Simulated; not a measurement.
# How many bands does the GW gap of Sr2Ta2O7 (Cmcm) need?

How do accuracy and time trade against each other in G0W0 on Sr2Ta2O7 (Cmcm)?

Program: an electronic-structure code. Level of theory: G0W0 on LDA, plane waves, PAW. Results are calculated unless marked as measured.

This is a report of a sequence of runs, with most program output left out.

### 1. Set-up

Symmetry: Cmcm, No. 63, orthorhombic system. The conventional cell has a = 3.961 Å, b = 27.373 Å, c = 5.711 Å, α = 90.00°, β = 90.00°, γ = 90.00°. Nearest to Sr lie 6 O at 2.49 to 2.58 Å. Nearest to Sr lie 12 O at 2.62 to 2.86 Å. Ta has 6 O at 1.87 to 2.15 Å nearest. Nearest to Ta lie 6 O at 1.91 to 2.07 Å. Nearest to O lie 2 Ta at 2.07 Å and 4 Sr at 2.84 Å. Nearest to O lie 2 Ta at 1.99 Å and 3 Sr at 2.73 to 2.86 Å. Farther neighbours and most contacts between anions are not listed.

The cell and positions are those that the Materials Project relaxed with its own functionals (PBE, PBE+U or r2SCAN), kept fixed. Spin-orbit coupling is left out unless a step names it. The default PAW set here is soft_2. Its files were made with PBE.

### 2. 151 empty bands, screening to 36 eV

G0W0 replaces the xc potential by the self-energy, built once from these orbitals. Only a window of levels is corrected, while the sums run over the empty bands that the input names.

The input, input.yaml:

```yaml
crystal:
  lattice:
    - [1.98040119, -13.6865885, 0.0]
    - [1.98040119, 13.6865885, 0.0]
    - [0.0, 0.0, 5.7114251]
  atoms:
    - { symbol: Sr, position: [0.28630084, 0.71369916, 0.75] }
    - { symbol: Sr, position: [0.71369916, 0.28630084, 0.25] }
    - { symbol: Sr, position: [0.44684556, 0.55315444, 0.25] }
    - { symbol: Sr, position: [0.55315444, 0.44684556, 0.75] }
    - { symbol: Ta, position: [0.84052799, 0.15947201, 0.25] }
    - { symbol: Ta, position: [0.15947201, 0.84052799, 0.75] }
    - { symbol: Ta, position: [0.94508996, 0.05491004, 0.75] }
    - { symbol: Ta, position: [0.05491004, 0.94508996, 0.25] }
    - { symbol: O, position: [0.0, 0.0, 0.0] }
    - { symbol: O, position: [0.0, 0.0, 0.5] }
    - { symbol: O, position: [0.54672489, 0.45327511, 0.25] }
    - { symbol: O, position: [0.45327511, 0.54672489, 0.75] }
    - { symbol: O, position: [0.90089705, 0.09910295, 0.0081092] }
    - { symbol: O, position: [0.09910295, 0.90089705, 0.9918908] }
    - { symbol: O, position: [0.09910295, 0.90089705, 0.5081092] }
    - { symbol: O, position: [0.90089705, 0.09910295, 0.4918908] }
    - { symbol: O, position: [0.79384552, 0.20615448, 0.48829209] }
    - { symbol: O, position: [0.20615448, 0.79384552, 0.51170791] }
    - { symbol: O, position: [0.20615448, 0.79384552, 0.98829209] }
    - { symbol: O, position: [0.79384552, 0.20615448, 0.01170791] }
    - { symbol: O, position: [0.35098329, 0.64901671, 0.25] }
    - { symbol: O, position: [0.64901671, 0.35098329, 0.75] }
kpoints:
  mp_grid: { grid: [4, 4, 2] }
hamiltonian:
  xc: lda
scf:
  occupations: { method: fixed }
gw:
  n_empty_bands: 151
  ecut_chi: 36
  qp_bands: [v4, c4]
  qp_kpoints: band_edges
  screening: { model: contour_deformation }
```

Launch:

```console
> dft run input.yaml --threads 24 --pin off --max-ram 82944MiB --backend cuda --events-out ev --progress --plain --runs-dir out --devices 1 --max-vram 78GiB
```

Elapsed: 13 s, on 1 × NVIDIA GB200 (shared by 2 runs) with 24 threads of Arm Neoverse V2, shared host; peak memory 1.9 GiB; 36 s of CPU time.

Numbers from this step:

| Property | Result |
| --- | --- |
| bands summed | 239 |
| RPA ε∞ on this mesh (eigenvalues) | 4.192, 4.563, 4.805 |
| plane waves in the screening matrix | 145 |
| q-points in the mesh | 32 |
| G0W0 gap on the mesh | 4.928 eV |
| k of the valence top | 0, 0, 0 |
| k of the conduction bottom | 0, 0, 0 |
| starting gap on the mesh | 2.893 eV |
| Z at the valence top | 0.7619 |
| Z at the conduction bottom | 0.8115 |
| least direct G0W0 gap on the computed points | 4.928 eV |

The gap on the mesh goes from 2.89 eV to 4.93 eV, a correction of +2.04 eV. Between the two edge states, bare exchange in place of the xc potential would open the gap by 10.47 eV, and correlation takes back 8.44 eV.

### 3. 429 empty bands, screening to 72 eV

Bands and screening cutoff are moved together, since each hides the error of the other.

input.yaml: that of step 2 with these lines changed.

```diff
@@ -35,4 +35,4 @@
 gw:
-  n_empty_bands: 151
-  ecut_chi: 36
+  n_empty_bands: 429
+  ecut_chi: 72
   qp_bands: [v4, c4]
```

Wall time 29 s (1 × NVIDIA GB200 (shared by 2 runs) with 24 threads); peak memory 2.8 GiB; 80 s of CPU time.

This step gave:

```yaml
bands_summed: 517
rpa_eps_infinity_on_this_mesh_eigenvalues: 4.158, 4.501, 4.749
plane_waves_in_the_screening_matrix: 427
q_points_in_the_mesh: 32
g0w0_gap_on_the_mesh: 4.592 eV
k_of_the_valence_top: 0, 0, 0
k_of_the_conduction_bottom: 0, 0, 0
starting_gap_on_the_mesh: 2.893 eV
z_at_the_valence_top: 0.7503
z_at_the_conduction_bottom: 0.8058
least_direct_g0w0_gap_on_the_computed_points: 4.592 eV
```

Against the run with 4×4×2 mesh, 151 empty bands, screening to 36 eV, the gap moves by −0.34 eV.

### 4. 924 empty bands, screening to 120 eV

input.yaml: that of step 3 with these lines changed.

```diff
@@ -35,4 +35,4 @@
 gw:
-  n_empty_bands: 429
-  ecut_chi: 72
+  n_empty_bands: 924
+  ecut_chi: 120.0
   qp_bands: [v4, c4]
```

The job ended after 65 s (1 × NVIDIA GB200 (shared by 2 runs) with 24 threads; peak memory 4.6 GiB).

This step gave:

```yaml
bands_summed: 1012
rpa_eps_infinity_on_this_mesh_eigenvalues: 4.120, 4.459, 4.702
plane_waves_in_the_screening_matrix: 925
g0w0_gap_on_the_mesh: 4.584 eV
k_of_the_valence_top: 0, 0, 0
k_of_the_conduction_bottom: 0, 0, 0
starting_gap_on_the_mesh: 2.893 eV
least_direct_g0w0_gap_on_the_computed_points: 4.584 eV
```

Against the run with 4×4×2 mesh, 429 empty bands, screening to 72 eV, the gap moves by −0.008 eV.

### 5. Changing the k mesh: 2×2×2 mesh, 429 empty bands, screening to 72 eV

A second mesh at equal bands and cutoff isolates the sampling error. Bands and cutoff differ from the step before, so it is read against an earlier run that matches them.

input.yaml: that of step 4 with these lines changed.

```diff
@@ -29,3 +29,3 @@
 kpoints:
-  mp_grid: { grid: [4, 4, 2] }
+  mp_grid: { grid: [2, 2, 2] }
 hamiltonian:
@@ -35,4 +35,4 @@
 gw:
-  n_empty_bands: 924
-  ecut_chi: 120.0
+  n_empty_bands: 429
+  ecut_chi: 72
   qp_bands: [v4, c4]
```

Run time: 6.3 s. Hardware: 1 × NVIDIA GB200 (shared by 2 runs) with 24 threads; peak memory 2 GiB; 18 s of CPU time.

This step gave:

```
bands summed                                 : 517
RPA ε∞ on this mesh (eigenvalues)            : 4.175, 4.611, 4.788
plane waves in the screening matrix          : 427
G0W0 gap on the mesh                         : 4.570 eV
k of the valence top                         : 0, -0.5, 0
k of the conduction bottom                   : 0, 0, 0
starting gap on the mesh                     : 2.889 eV
least direct G0W0 gap on the computed points : 4.573 eV
```

Against the run with 4×4×2 mesh, 429 empty bands, screening to 72 eV, the gap moves by −0.02 eV. A band edge is found at another k point on this mesh.

### 6. Changing the frequency model: 4×4×2 mesh, 429 empty bands, screening to 72 eV, plasmon pole

A plasmon pole stands in for the full frequency dependence of the screening; this run shows what that costs in accuracy.

input.yaml: that of step 5 with these lines changed.

```diff
@@ -29,3 +29,3 @@
 kpoints:
-  mp_grid: { grid: [2, 2, 2] }
+  mp_grid: { grid: [4, 4, 2] }
 hamiltonian:
@@ -39,2 +39,2 @@
   qp_kpoints: band_edges
-  screening: { model: contour_deformation }
+  screening: { model: godby_needs }
```

The job ended after 36 s (1 × NVIDIA GB200 (shared by 2 runs) with 24 threads; peak memory 3.6 GiB).

This step gave:

```
bands summed                                 : 517
plasmon-pole fit frequency                   : 28.00 eV
RPA ε∞ on this mesh (eigenvalues)            : 4.158, 4.501, 4.749
plane waves in the screening matrix          : 427
G0W0 gap on the mesh                         : 4.619 eV
k of the valence top                         : 0, 0, 0
k of the conduction bottom                   : 0, 0, 0
starting gap on the mesh                     : 2.893 eV
least direct G0W0 gap on the computed points : 4.619 eV
```

Against the run with 4×4×2 mesh, 429 empty bands, screening to 72 eV, the gap moves by +0.03 eV.

### 7. Changing the files: 4×4×2 mesh, 429 empty bands, screening to 72 eV, hard PAW files

Other atomic data (hard PAW) test the pseudisation: the cutoff goes from 420 to 930 eV and the valence electrons from 176 to 232, which opens shells that were frozen.

input.yaml: that of step 6 with these lines changed.

```diff
@@ -32,2 +32,3 @@
   xc: lda
+  pseudopotentials: { kind: paw, source: dft }
 scf:
@@ -39,2 +40,2 @@
   qp_kpoints: band_edges
-  screening: { model: godby_needs }
+  screening: { model: contour_deformation }
```

It took 80 s on 1 × NVIDIA GB200 (shared by 2 runs) with 24 threads; peak memory 6.4 GiB; 3.1 min of CPU time.

Numbers from this step:

```yaml
bands_summed: 545
rpa_eps_infinity_on_this_mesh_eigenvalues: 4.172, 4.520, 4.766
plane_waves_in_the_screening_matrix: 427
g0w0_gap_on_the_mesh: 4.620 eV
k_of_the_valence_top: 0, 0, 0
k_of_the_conduction_bottom: 0, 0, 0
starting_gap_on_the_mesh: 2.899 eV
least_direct_g0w0_gap_on_the_computed_points: 4.620 eV
```

Against the run with 4×4×2 mesh, 429 empty bands, screening to 72 eV, the gap moves by +0.03 eV.

### 8. Side by side

Times are wall times on 1 × NVIDIA GB200 (shared by 2 runs) with 24 threads of Arm Neoverse V2, shared host, good to a factor of about two.

| mesh | files | frequency | bands summed | cutoff (eV) | start (eV) | G0W0 (eV) | time | host memory (GiB) |
| --- | --- | --- | --- | --- | --- | --- | --- | --- |
| 4×4×2 | default PAW | contour deformation | 239 | 36 | 2.893 | 4.928 | 13 s | 1.9 |
| 4×4×2 | default PAW | contour deformation | 517 | 72 | 2.893 | 4.592 | 29 s | 2.8 |
| 4×4×2 | default PAW | contour deformation | 1012 | 120 | 2.893 | 4.584 | 65 s | 4.6 |
| 2×2×2 | default PAW | contour deformation | 517 | 72 | 2.889 | 4.570 | 6.3 s | 2.0 |
| 4×4×2 | default PAW | plasmon pole | 517 | 72 | 2.893 | 4.619 | 36 s | 3.6 |
| 4×4×2 | hard PAW | contour deformation | 545 | 72 | 2.899 | 4.620 | 80 s | 6.4 |

The parts of the quasiparticle energy at the two band edges (eV; QP = start + Σx + Σc − Vxc):

| run | edge | start | Σx | Σc | Vxc | Z | QP |
| --- | --- | --- | --- | --- | --- | --- | --- |
| 239 bands | valence top | 7.97 | -25.91 | 4.82 | -20.92 | 0.76 | 7.81 |
| 239 bands | conduction bottom | 10.87 | -13.31 | -3.62 | -18.80 | 0.81 | 12.74 |
| 517 bands | valence top | 7.97 | -25.91 | 4.77 | -20.92 | 0.75 | 7.76 |
| 517 bands | conduction bottom | 10.87 | -13.31 | -4.00 | -18.80 | 0.81 | 12.35 |
| 1012 bands | valence top | 7.97 | -25.91 | 4.53 | -20.92 | 0.74 | 7.52 |
| 1012 bands | conduction bottom | 10.87 | -13.31 | -4.26 | -18.80 | 0.80 | 12.10 |

### 9. Results

```
239 bands, 36 eV                    : 4.928 eV
517 bands, 72 eV                    : 4.592 eV
1012 bands, 120 eV                  : 4.584 eV
estimated limit in bands and cutoff : 4.58 eV
mesh and start                      : 4×4×2, LDA
```

**Reading.** A line in one over the bands through the two highest rungs gives 4.58 eV, −0.01 eV from the top rung; the pair below gives 4.30 eV, so the series converges faster than that law. The rungs stand 0.35 eV (239 bands), 0.02 eV (517 bands) and 0.01 eV (1012 bands) from it. From 239 to 1012 bands the gap moves by −0.34 eV while the time grows 5.0-fold. Σc changes by −0.30 eV at the valence top and −0.64 eV at the conduction bottom, so the conduction edge carries most of the change. On the 2×2×2 mesh in place of 4×4×2 the gap differs by −0.02 eV, of which −0.004 eV is already in the start. The plasmon-pole model gives +0.03 eV against contour deformation, 2 % of the correction, and saved no time in this program. Hard PAW files move the gap by +0.03 eV at equal bands and cutoff, +0.01 eV of it in the start. The cheapest rung within 0.1 eV of this estimate is that with 517 bands (29 s). The 4×4×2 mesh is coarse for this cell (its supercell is 11 Å along the shortest edge). The RPA ε∞ on it, from the LDA start, is 4.12, 4.46 and 4.70; such meshes misread the long-range screening, most where the gap is narrow. The many-body steps are scalar-relativistic: spin-orbit coupling is not in them.

[Paths, hosts, dates, memory and timing lines, banners, echoed tables and standing remarks are left out of the program output.]

[Logs are printed without paths, hosts, clocks, repeated set-up lines and the standing remarks that a program may print on its own settings, such as how far it seeks lower states.]

[Runs of the session that timed out or met a known fault of the program may be left out.]

[Cells called generated may have been cut or substituted from an entry of the Crystallography Open Database or the Materials Project.]

[Hosts, paths, dates, database ids (printed as entryN), source tags and the programs' standing remarks are cut or masked in the printed files.]
